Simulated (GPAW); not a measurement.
# The Se K excitation threshold of TaSe2 (R3m) under uniform strain

For each volume the threshold was computed as E(hole, excited electron kept) − E(ground) (GPAW, LDA, 9-atom cell, total energies on 3×3×3 k points, hole spin-paired, without spin-orbit coupling). The values are raw; only their change is used. The threshold is the spectrum's zero, where absorption may be weak, not the visible edge.

| volume | ln(V/V₀) | threshold (eV) |
| --- | --- | --- |
| V × 0.97 | -0.03046 | ? |
| V × 1 | +0.00000 | 12670.266 |
| V × 1.06 | +0.05827 | 12670.272 |
| V × 1.09 | +0.08618 | 12670.273 |

**Question.** Fit a straight line in ln(V/V₀), give its slope, and predict the threshold at V × 0.97.

The means of the given rows are x̄ = +0.04815 and Ē = 12670.270 eV. Σ(x − x̄)(E − Ē) = 0.0003269 and Σ(x − x̄)² = 0.003867, so the slope is +0.08 eV, and the line passes the given rows within 0.001 eV. At x = -0.03046 it gives 12670.270 + (+0.08) × (-0.07861) = 12670.264 eV. The run gives 12670.261 eV, a miss of +0.003 eV over a total move of +0.012 eV. The slope is the clamped-ion volume deformation potential of the Fermi level against the Se 1s level, with the hole's relaxation included: the threshold rises by 0.001 eV for 1 % of expansion. The excited electron's band filling changes with volume too and isn't taken out.

Wall times in the study that this comes from, which may hold more runs than are used here (GPAW, LDA, TaSe2, cutoff 430 eV), all on 2 MPI ranks of Arm Neoverse V1, shared host:

| run | atoms | k-mesh | spectrum's k-mesh | empty bands | core hole | wall time |
| --- | --- | --- | --- | --- | --- | --- |
| SCF | 3 | 8×8×8 | – | – | – | 2.8 min |
| core-level spectrum | 9 | 3×3×3 | 4×4×3 | 143 | XCH | 6.2 min |
| core-level spectrum | 9 | 3×3×3 | 4×4×3 | 140 | XCH | 6.1 min |
| core-level spectrum | 9 | 3×3×3 | 4×4×3 | 151 | XCH | 6.8 min |
| core-level spectrum | 9 | 3×3×3 | 4×4×3 | 154 | XCH | 7.2 min |

[Hosts, paths, dates, database ids (printed as entryN), source tags and the programs' standing remarks are cut or masked in the printed files.]

[Lists of maxima count a maximum above −3 eV only where it reaches 4 % of the highest in the window and stands out from its surroundings by 2 % of it (1.5 % where it reaches 55 %); shoulders and weaker maxima are passed over, and of the rest the first, up to two pre-edge ones and the few strongest are named.]
